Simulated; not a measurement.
# Charge state −1 of V_O in CaO (Fm-3m), part 2 of 2

Wanted: the geometry of V_O at charge −1 in CaO (Fm-3m), and the states that it brings. We take a cell of 54 host atoms with 1 O taken out.

Plane-wave PAW DFT, r2SCAN; relaxation and single points of a defect supercell at fixed charge in a uniform background.

So far: The structure; Relaxing the atoms, r2SCAN.

### 3. Single point on the relaxed structure

Level of this step: plane-wave PAW DFT, r2SCAN; single point of a charged defect supercell on the structure relaxed with r2SCAN; PAW set soft_1.

Defect states can disperse in a cell of this size, so the energy is taken again at a 2×2×2 shifted mesh, on the relaxed structure. This run also reports how far each state near the gap is spread, and the spin density at the nuclei.

The sampling is now a 2×2×2 shifted mesh.

Contents of qm1_M1.point/input.yaml:

```yaml
crystal:
  checkpoint: "../qm1_M1.relax.run"
  host: checkpoint
total_charge: -1
basis:
  ecutwfc: 500
  xc_grid: 2
hamiltonian:
  xc: r2scan
  pseudopotentials: { kind: paw, paw: { folder: soft_1 } }
kpoints:
  mp_grid: { grid: [2, 2, 2], shift: [0.5, 0.5, 0.5] }
magnetization:
  spin_polarized: true
  initial_magnetization: 1
  spin_locking: { lock_magnetization: hard }
scf:
  occupations: { method: fermi_dirac, width: 0.01 }
  max_iter: 60
output:
  forces: true
  eigenvalues: true
  charged_corrections:
    epsilon: 3.85
    static_epsilon: 16.67
    defect_position: [0.5, 0.5, 0.5]
  eigenstates: { localisation: true }
  populations: true
  efg: {}
checkpoint:
  read: "../qm1_M1.relax.run"
  write: "../qm1_M1.point.run"
  compress: false
  write_wavefunctions: false
  write_every: 100000
```

Launch:

```
dft run input.yaml --threads 4 --pin off --max-ram 15073MiB --backend cpu --events-out ev --progress --plain --runs-dir out
```

Numbers of over 12 decimals in the logs are rounded to 6 here.

Output:

```text
[...]
crystal.checkpoint: the structure is that of <dir>, a `relax` run, at its step 5: its result, under r2scan at a charge of -1 e; 53 atoms read, 0 with a starting moment; crystal.structure_sha256 for this input is
[...]
Crystal: 53 atoms, lattice volume = 778.345 Å³
Basis set: ecut = 500 eV, 19795 PW (Γ), exchange–correlation on 160×160×160 points (8 copies of the dense FFT grid, shifted against one another)
Bands: 267, of which v1, the nominal top of the filled ones, is band 214 counted from 1 (213 counted from 0)
Symmetry: 1 space group operations
[...]
k-points: 4 of 8 (time reversal used)
[...]
Stability of the state it starts from, as read at its close in the collinear treatment: not read, because the mixer in use, unlike msr1, does not test its closes by its own steps (another_mixer); its run was given moments
Starting moments: Σ|m| = 1 μB on 53 of 53 sites; this step starts from the density that it was given
[...]
SCF iter  10: F=-64055.588248 eV  HF=-64055.588248 eV  |F-HF|=2.18e-9  |Δ(HF+E_count)|=   1.35e-8  Δρ=9.24e-7 (↑8.22e-7 ↓9.24e-7)  dr2=1.74e-8  dr2_τ=3.31e-10  dr2_m=2.09e-10  M=1.000 μB ∫|m|=1.137 μB  ethr=1.07e-11  ⟨swp⟩=3.0  Hψ=4192  notcnv=0
SCF 1 converged in 10 iterations: F = -64055.588248 eV  dr2 = 1.74e-8
[...]
this state was not tested for a lower state beside it, because the mixer in use, unlike msr1, does not test its closes by its own steps (another_mixer; see scf.mixing.algorithm and scf.lower_state_search)
SCF converged after 10 iterations
Magnetization: 1.0000 μB (214.0000 up, 213.0000 down)
Absolute magnetization: 1.1384 μB (∫|ρ↑−ρ↓|, with the PAW one-centre terms)
[...]
Per-site moments (μB) at R_I (Å): [(0.014979, 1.000187), (-0.00102982, 1.003952), (0.014534, 0.997354), [... 50 left out ...]
Free energy (F): -64055.588248 eV
[...]
Internal energy: -64055.584935 eV  (E = F + TS)
E sigma→0 (E₀):  -64055.586591 eV
Entropy (-TS):   -0.003313 eV (-0.063 meV/atom)
Fermi energy:    11.358547 (↑ 11.452483, ↓ 10.648173) eV
[...]
--- Forces (eV/Å), atoms counted from 1 ---
  atom   1  Ca     0.00178443     0.00412177    -0.00126190
  atom   2  O      0.00577854    -0.00627310     0.00200618
  [... 7 atoms left out ...]
  atom  10  O      0.03512570     0.00793139    -0.04174775
  [... 1 atom left out ...]
  atom  12  O     -0.00367749    -0.00595472    -0.00117893
  [... 9 atoms left out ...]
  atom  22  O     -0.04858653     0.02952334     0.01058726
  [... 1 atom left out ...]
  atom  24  O     -0.01165147     0.01594193    -0.01359664
  [... 3 atoms left out ...]
  atom  28  Ca    -0.02888378     0.04454036     0.07243300
  [... 3 atoms left out ...]
  atom  32  Ca     0.04336130     0.08002612    -0.03331625
  [... 1 atom left out ...]
  atom  34  Ca    -0.08078627    -0.03743710     0.03354588
  [... 9 atoms left out ...]
  atom  44  Ca     0.09377409    -0.02746546     0.03586280
  [... 1 atom left out ...]
  atom  46  Ca     0.03447416    -0.08450725    -0.04864628
  [... 3 atoms left out ...]
  atom  50  Ca    -0.04619181     0.03177036    -0.07715905
  [... 3 atoms left out ...]
  max |Σ_I F_I| component: 1.77e-3 eV/Å
--- PAW observables at the nuclei: V_zz in 10²¹ V/m², potentials from the cell's mean, atoms counted from 1 ---
  [... 18 lines on atoms farther from the defect left out ...]
  atom  10  O  V_zz =    +0.190607   η = 0.7574   by run symmetry: allowed
            electrostatic potential = -624.067406 V   contact ρ = 2155.374156 e/Å³   contact ρ_s (e/Å³): all electrons -0.010321, valence -0.016330
  [... 2 lines on atoms farther from the defect left out ...]
  atom  12  O  V_zz =    +0.183100   η = 0.7840   by run symmetry: allowed
[...]
atom  22  O  V_zz =    +0.196644   η = 0.6566   by run symmetry: allowed
[...]
atom  24  O  V_zz =    +0.145810   η = 0.7757   by run symmetry: allowed
[...]
atom  28  Ca V_zz =    +0.092292   η = 0.6236   by run symmetry: allowed
[...]
atom  32  Ca V_zz =    +0.082942   η = 0.4762   by run symmetry: allowed
[...]
atom  34  Ca V_zz =    +0.071927   η = 0.4217   by run symmetry: allowed
[...]
atom  44  Ca V_zz =    +0.080160   η = 0.5610   by run symmetry: allowed
[...]
atom  46  Ca V_zz =    +0.093958   η = 0.1938   by run symmetry: allowed
[...]
atom  50  Ca V_zz =    +0.082364   η = 0.7428   by run symmetry: allowed
[...]
--- Charged-cell corrections in eV (Makov–Payne, q = -1.000 e, ε = 3.850 of the electrons, 16.670 with the ions) ---
[...]
E_corr1          = +0.587187  (monopole, q²α_M/2εL)
  F Makov-Payne    = n/a  (the rows are of the electrons' constant alone; dft place-levels tells what screens the charge)
[...]
--- Band table (eV; the first three rows and the last of 8) ---
[...]
[... further k-points left out ...]
--- Löwdin populations: 53 sites ---
  site symbol       q [e]    m [muB]
     0     Ca      8.3425     0.0011
     1      O      7.3645    -0.0020
  [... 7 atoms left out ...]
     9      O      7.3718    -0.0024
  [... 1 atom left out ...]
    11      O      7.3727    -0.0021
  [... 9 atoms left out ...]
    21      O      7.3716    -0.0024
  [... 1 atom left out ...]
    23      O      7.3710    -0.0020
  [... 3 atoms left out ...]
    27     Ca      8.4894     0.0015
  [... 3 atoms left out ...]
    31     Ca      8.4893     0.0016
  [... 1 atom left out ...]
    33     Ca      8.4894     0.0016
  [... 9 atoms left out ...]
    43     Ca      8.4885     0.0015
  [... 1 atom left out ...]
    45     Ca      8.4891     0.0015
  [... 3 atoms left out ...]
    49     Ca      8.4892     0.0015
  [... 3 atoms left out ...]
  spilling = 0.021640 (of n_electrons = 427.000000)
```

The job ended after 3.5 min (4 threads of Arm Neoverse V2, shared host; peak memory 5.5 GiB).

Under r2SCAN at a 2×2×2 shifted mesh the largest force component on this structure is 0.09 eV/Å.

From eigenstates.tsv, first k-point; energies on the run's zero. The participation number counts the atoms that a state is spread over, of 53; bands count from 0.

```csv
spin,band,energy (eV),occupation,participation,largest share on,share
down,207,6.420,1.00,24.7,O24,0.08
down,208,6.422,1.00,23.8,O2,0.08
down,209,6.545,1.00,25.6,O2,0.06
down,210,6.688,1.00,25.9,O2,0.05
down,211,6.688,1.00,25.8,O2,0.05
down,212,9.954,1.00,8.8,Ca28,0.14
down,213,11.496,0.00,45.0,Ca30,0.03
down,214,11.512,0.00,45.2,Ca15,0.03
down,215,11.524,0.00,44.3,Ca1,0.03
down,216,11.950,0.00,43.7,Ca1,0.03
down,217,11.959,0.00,43.7,Ca1,0.04
up,208,6.423,1.00,23.8,O2,0.08
up,209,6.544,1.00,25.6,O2,0.06
up,210,6.690,1.00,25.9,O2,0.05
up,211,6.691,1.00,25.9,O2,0.05
up,212,9.938,1.00,8.9,Ca28,0.14
up,213,11.442,0.73,45.0,Ca30,0.03
up,214,11.467,0.20,45.2,Ca15,0.03
up,215,11.478,0.07,44.3,Ca1,0.03
up,216,11.897,0.00,43.8,Ca1,0.03
up,217,11.914,0.00,43.7,Ca1,0.03
up,218,11.935,0.00,42.5,Ca52,0.04
```

Löwdin populations of the atoms near the centre, and their excess over far atoms of the same element, which can also hold differences between inequivalent host sites (the log counts sites from 0):

```csv
atom,distance from the centre (Å),electrons,excess
Ca28,2.50,8.489,0.146
Ca32,2.51,8.489,0.146
Ca46,2.51,8.489,0.145
Ca34,2.51,8.489,0.146
Ca44,2.51,8.489,0.145
Ca50,2.52,8.489,0.146
O24,3.45,7.371,0.005
O22,3.45,7.372,0.005
```

The atoms' spheres hold 0.35 of the 1 μB, none over 0.02 μB.

Contact couplings A = (2/3) μ0 ge μB gN μN ρs / (2S h), for each element's most abundant magnetic isotope:

| atom | isotope | distance from the centre (Å) | contact spin density (e/Å³) | A (MHz) |
| --- | --- | --- | --- | --- |
| Ca30 | 43Ca | 5.44 | -0.0351 | 1.6 |
| Ca38 | 43Ca | 5.44 | -0.0350 | 1.6 |
| Ca11 | 43Ca | 5.43 | -0.0350 | 1.6 |
| Ca23 | 43Ca | 5.43 | -0.0334 | 1.5 |
| Ca15 | 43Ca | 5.43 | -0.0334 | 1.5 |
| Ca42 | 43Ca | 5.44 | -0.0334 | 1.5 |
| Ca1 | 43Ca | 7.29 | -0.0334 | 1.5 |
| Ca36 | 43Ca | 5.44 | -0.0328 | 1.5 |
| Ca5 | 43Ca | 5.43 | -0.0328 | 1.5 |
| Ca7 | 43Ca | 5.43 | -0.0328 | 1.5 |

From the caveats of place-levels on the r2SCAN run of this state at a 2×2×2 shifted mesh, each cut to its opening words:

- charge −1 (1 μB): it parts from the run at its places by a charge that spreads by about 4 Å along one vector (1.5 Å or more is wide), by its potential at epsilon 3.85, taken for [...]
- charge −1 (1 μB): a band-filling correction moves a carrier to the host's band edge, which changes its energy by -0.292 eV
- charge −1 (1 μB): its alignment with the host at atomic sites is doubtful: the cell is too small to show whether the defect's potential has decayed: take a larger one
- charge −1 (1 μB): its moments are held at its close (magnetization.spin_locking), by a field of 0.089 eV a Bohr magneton, and its energy and levels are of the state that this [...]
- charge −1 (1 μB): flagged: stability check not made

### 4. Summary of results

| Quantity | Value |
| --- | --- |
| charge | −1 |
| total moment | 1.00 μB, locked in the input |
| energy gained in the first finished relaxation of this state as set up | 0.57 eV, from the randomly displaced start |
| largest displacement from the ideal sites | 0.08 Å |
| atoms nearest to the centre | Ca 2.50, Ca 2.51, Ca 2.51, Ca 2.51, Ca 2.51, Ca 2.52 Å |
| states at the filling edge | filled in part |

In words: At charge −1 the cell relaxes by 0.57 eV from its start (a figure that depends in part on that start) in its first finished relaxation; after the last one (r2SCAN) atoms stand up to 0.08 Å from the ideal sites. place-levels (r2SCAN) holds charge −1 at 1 μB, and puts (0/−1) at 4.23 eV (with band filling) above the valence top, with a gap of 4.20 eV. The energy fell by 0.572 eV from the randomly displaced start; against the sites as typed, Ca44 ends farthest off, by 0.08 Å, once the mean shift is taken out. Against a neutral run at the same places, place-levels reads the difference in charge as wide (4.02 Å where it is widest against the cell, wide from 1.46 Å); the carrier so read can be that of either run. Under r2SCAN at a 2×2×2 shifted mesh, some levels at the filling edge are filled in part, under a smearing of 0.01 eV. Under r2SCAN at a 2×2×2 shifted mesh, the place-levels run that reads this state adds a band-filling term of -0.29 eV, which it does where it finds carriers beyond a band edge of the host. Under r2SCAN the spin or a carrier reads as spread out; as far as it is, those hyperfine couplings shrink as the cell grows and aren't those of a centre alone. Keep in mind: r2SCAN makes the gap too small and tends to spread out bound carriers.

[Logs are printed without paths, hosts, clocks, repeated set-up lines and the standing remarks that a program may print on its own settings, such as how far it seeks lower states.]

[Hosts, paths, dates, database ids (printed as entryN), source tags and the programs' standing remarks are cut or masked in the printed files.]

[A defect's name tells the site on which it was built; relaxed atoms can leave that site.]

[For some hosts the program warned that the k-mesh of the response run may be too coarse for force constants and the static dielectric constant; such warnings are not shown here.]
